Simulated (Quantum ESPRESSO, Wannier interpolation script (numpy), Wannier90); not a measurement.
# FeO: Hall response at cheaper and tighter settings, part 3 of 3

Aim: repeat the whole chain for FeO with tighter settings, and see what each step buys.

Quantum ESPRESSO and Wannier90; PBE, plane waves, spinors with spin–orbit coupling; Wannier interpolation.

So far. Step 10 (Self-consistent run, Quantum ESPRESSO): The run ends ferromagnetic, in the typed pattern. Step 10 (Self-consistent run, Quantum ESPRESSO): Against the run before, the free energy moves by -26 meV an atom.

The database entry behind the starting cell differs from later determinations by our own check (inexact against later determinations), so it need not match the best structure at ambient conditions.

### Step 12. Sums over the zone

Level of this step: Wannier interpolation of PBE plane-wave DFT on spinors with spin-orbit coupling, PseudoDojo norm-conserving fully relativistic potentials; rigid bands, intrinsic parts; majority spin along the axis (Wannier interpolation script (numpy)).

The same sums are made on Wannier90's model.

berry.in reads:

```
seed = w
model = wannier90
reduce_mesh = true
fermi_energy = 14.72870
temperature = 300
threads = 4
electrons = 14
moments = -0.000 0.000 3.467  0.000 0.000 0.319
meshes = 42 42 42  84 84 84  126 126 126
outer_window = -6.3 35.45
frozen_window = -6.3 15.33
broadening = 0.2
plane = -0.5 -0.0 -0.5  1 0 0  0 0 1
plane_points = 61
node_window = 0.2
node_mesh = 14
```

On the command line:

```
$ python berry.py berry.in
```

Output:

```text
Wannier interpolation of Berry-phase quantities

 bands 32, functions 20, k-points 343 (7 7 7), neighbours 8
 states in the outer window: 27 to 31; frozen: 14 to 19
 subspace: Omega_I = 12.5035 A^2 [...]; least singular value of the projections 3.38e-01; [...]; share on the trial orbitals 0.9936
 total spread 15.4914 A^2
   n      centre (A)                     spread (A^2)
   1    0.0000    0.0000    0.0000     2.0451
   2    0.0000    0.0000    0.0000     2.1318
   3    0.0000    0.0000    0.0000     0.4747
   4    0.0000    0.0000    0.0000     0.5002
   5    0.0000    0.0000    0.0000     0.5233
   6    0.0000    0.0000    0.0000     0.6532
[...]
sums are averaged over 16 operations of the point group (8 with time reversal)
 Fermi level of the model for 14 electrons at 300 K: 14.7305 eV (+2 meV from the typed one)
 model ready after 9 s

 anomalous Hall conductivity at the Fermi level (S/cm)
   mesh            T = 0: yz          zx          xy    |  T: yz          zx          xy       seconds   points summed
   42   42   42          0.0         0.0      -280.0  |         0.0         0.0      -181.6      15.7     74088
   84   84   84          0.0         0.0      -157.4  |         0.0         0.0      -190.4      11.8     55909
  126  126  126          0.0         0.0      -204.6  |         0.0         0.0      -182.2      34.4    164640
 mesh 42 42 42: spin Hall z:xy x:yz y:zx     -78.3       4.4      11.8; orbital    -302.5    -283.9    -292.2; Nernst   0.000   0.000   0.410
 mesh 84 84 84: spin Hall z:xy x:yz y:zx     -80.9       4.6      12.0; orbital    -304.5    -277.4    -283.4; Nernst   0.000   0.000  -0.264
 mesh 126 126 126: spin Hall z:xy x:yz y:zx     -79.3       4.4      11.9; orbital    -303.5    -281.0    -286.8; Nernst   0.000   0.000  -0.036
 largest part removed by the averaging on the shifted mesh 42 42 42 (noise of model and mesh): ahc 5, shc 5, ohc 12

 at the Fermi level, T = 300 K: states below 14.000, density of states 1.280 /eV a cell
 anomalous Nernst conductivity yz zx xy (A/(m K)):     0.000     0.000    -0.036
 plasma energies xx yy zz (eV):    4.303    4.303    4.217
 spin moment of the model (muB):    0.000    0.000    3.997
 orbital moment about the atoms (muB):   0.0000   0.0000   0.0759
 spin Hall conductivity ((hbar/e) S/cm); rows current, columns field
   x         0.0        0.0        0.0
             0.0        0.0        4.4
             0.0      -11.9        0.0
   y         0.0        0.0       -4.4
             0.0        0.0        0.0
            11.9        0.0        0.0
   z         0.0      -79.3        0.0
            79.3        0.0        0.0
             0.0        0.0        0.0
 orbital (atom-centred) Hall conductivity ((hbar/e) S/cm); rows current, columns field
   x         0.0        0.0        0.0
             0.0        0.0     -281.0
             0.0      286.8        0.0
   y         0.0        0.0      281.0
             0.0        0.0        0.0
          -286.8        0.0        0.0
   z         0.0     -303.5        0.0
           303.5        0.0        0.0
             0.0        0.0        0.0
[...]
curvature map on 61 x 61 points: largest |Omega| x y z (A^2)     1550.7     1217.7     1550.2

 touching points of neighbouring bands within 0.2 eV: 40 found (8 s; the search isn't exhaustive)
    k (fractional)              lower band  E-EF (eV)  Chern number
   0.0335  -0.1383  -0.1048       15      -0.191 line or unresolved
  -0.1383   0.0335  -0.1048       15      -0.191 line or unresolved
   0.1516   0.0412   0.1928       15      -0.113 line or unresolved
   0.0412   0.1516   0.1928       15      -0.113 line or unresolved
  -0.3237  -0.3237  -0.3279       15       0.105 line or unresolved
   0.0042   0.0042   0.3279       15       0.105 line or unresolved
  -0.2499   0.4976   0.2477       14      -0.054 line or unresolved
   0.4976  -0.2499   0.2477       14      -0.054 line or unresolved
   0.2564   0.3817  -0.3619       14       0.042 line or unresolved
   0.3817   0.2564  -0.3619       14       0.042 line or unresolved
   0.2529  -0.4115  -0.1586       14      -0.005 line or unresolved
  -0.4115   0.2529  -0.1586       14      -0.005 line or unresolved
  -0.4955  -0.2499   0.2546       14      -0.054 line or unresolved
  -0.2499  -0.4955   0.2546       14      -0.054 line or unresolved
  -0.0042  -0.0042  -0.3279       15       0.105 line or unresolved
  -0.2499  -0.4995   0.2506       14      -0.054 line or unresolved
  -0.4995  -0.2499   0.2506       14      -0.054 line or unresolved
   0.4510   0.2505  -0.2985       14      -0.041 line or unresolved
   0.2505   0.4510  -0.2985       14      -0.041 line or unresolved
  -0.3659   0.2589  -0.1070       14       0.073 line or unresolved
   0.2589  -0.3659  -0.1070       14       0.073 line or unresolved
  -0.2499   0.4934   0.2435       14      -0.054 line or unresolved
   0.4934  -0.2499   0.2435       14      -0.054 line or unresolved
  -0.4915  -0.2499   0.2585       14      -0.054 line or unresolved
  -0.2499  -0.4915   0.2585       14      -0.054 line or unresolved
  -0.4785   0.2500  -0.2285       14      -0.052 line or unresolved
   0.2500  -0.4785  -0.2285       14      -0.052 line or unresolved
  -0.4718  -0.2501   0.2781       14      -0.050 line or unresolved
  -0.2501  -0.4718   0.2781       14      -0.050 line or unresolved
   0.4648   0.2502  -0.2850       14      -0.048 line or unresolved
   0.2502   0.4648  -0.2850       14      -0.048 line or unresolved
  -0.2500  -0.4770   0.2730       14      -0.052 line or unresolved
  -0.4770  -0.2500   0.2730       14      -0.052 line or unresolved
  -0.4210   0.2521  -0.1689       14      -0.016 line or unresolved
   0.2521  -0.4210  -0.1689       14      -0.016 line or unresolved
   0.4905   0.2499  -0.2595       14      -0.054 line or unresolved
   0.2499   0.4905  -0.2595       14      -0.054 line or unresolved
  -0.2583   0.3693   0.1110       14       0.066 line or unresolved
   0.3693  -0.2583   0.1110       14       0.066 line or unresolved
   0.2499   0.4935  -0.2566       14      -0.054 line or unresolved

 done after 84 s
```

The job ended after 84 s (4 threads of Arm Neoverse V1, shared host; peak memory 0.42 GiB).

The model follows the run's bands within 0.6 eV of the Fermi energy to 5.2 meV r.m.s. and 34 meV at worst, inside the 50 and 400 meV that were set as limits.

On the meshes from coarse to fine the Hall conductivity along the spin axis at 300 K reads -182, -190 and -182 S/cm. The last step changes it by about 4 %.

On the meshes from coarse to fine the spin Hall component z:xy at 300 K reads -78, -81 and -79 (hbar/e) S/cm. The last step changes it by about 2 %, so at the Fermi energy the sum has settled for this model.

### Step 13. The runs together

```tsv
run	Hall conductivity along the spin axis (S/cm)	spin Hall conductivity ((hbar/e) S/cm)	miss along the path near the Fermi energy, r.m.s. (eV)
925.2 eV, SCF 7×7×7, Wannier 5×5×5	-171	-78	0.0106
1047.6 eV, SCF 8×8×8, Wannier 6×6×6	-177	-72	0.0066
1224.5 eV, SCF 11×11×11, Wannier 7×7×7	-182	-79	0.0052
```

The runs together. Anomalous Hall conductivity against shift of the Fermi energy, zero at the neutral filling:

```tsv
shift of the Fermi energy (eV)	925.2 eV, SCF 7×7×7, Wannier 5×5×5 (S/cm)	1047.6 eV, SCF 8×8×8, Wannier 6×6×6 (S/cm)	1224.5 eV, SCF 11×11×11, Wannier 7×7×7 (S/cm)
-1.50	-3.4	-1.7	0.5
-1.35	-4.9	-2.7	-1.7
-1.20	-0.7	2.1	-1.2
-1.05	3.5	7.4	5.8
-0.95	-9.5	-2.3	-4.6
-0.80	-0.1	7.2	5.8
-0.65	-8.3	-19.2	-37.1
-0.50	-181	-167	-136
-0.35	-186	-181	-158
-0.20	-152	-152	-148
-0.05	-147	-176	-168
0.00	-171	-177	-182
0.05	-152	-148	-165
0.20	-182	-119	-188
0.35	-460	-444	-461
0.50	-496	-470	-471
0.65	-377	-379	-372
0.80	-68.2	-51.9	-44.2
0.95	90.2	86.3	80.9
1.05	93.8	88.4	80.6
1.20	95.1	89.6	77.3
1.35	61.8	113	82.1
1.50	68.3	111	34.6
```

### Step 14. Summary of results

* Hall conductivity along the spin axis, 925.2 eV, SCF 7×7×7, Wannier 5×5×5: -171 S/cm
* Hall conductivity along the spin axis, 1047.6 eV, SCF 8×8×8, Wannier 6×6×6: -177 S/cm
* Hall conductivity along the spin axis, 1224.5 eV, SCF 11×11×11, Wannier 7×7×7: -182 S/cm

From the first to the last of the runs compared the Hall conductivity along the spin axis goes from -171 to -182 S/cm; the last two runs differ by about 5, less than the last mesh step of their own sums (18), so at the Fermi energy no effect of these settings is shown. The spin Hall value goes -78 → -72 → -79. The net moment goes 4.00 → 4.00 → 4.00 μB, and the miss along the path 11 → 6.6 → 5.2 meV. Only the intrinsic part is computed; wherever there are carriers, scattering adds side-jump and skew parts of either sign. The typed magnetic state was kept; it was not shown to be the lowest, and a real sample may order otherwise. Without a Hubbard U, semilocal functionals describe the d shells of such compounds poorly.

[Logs and program files are shortened in this print: banners, set-up blocks, solver, clock and traceback lines can be left out without a mark of their own.]

[Logs are printed without paths, hosts, clocks, repeated set-up lines and the standing remarks that a program may print on its own settings, such as how far it seeks lower states.]

[Hosts, paths, dates, database ids (printed as entryN), source tags and the programs' standing remarks are cut or masked in the printed files.]

[Where a cell is said to come from a database of computed structures, the database is the Materials Project.]

[Lattice constants of own cells that a recipe calls measured were typed without a cited source.]

[This study's Quantum ESPRESSO runs used version 7.5.]
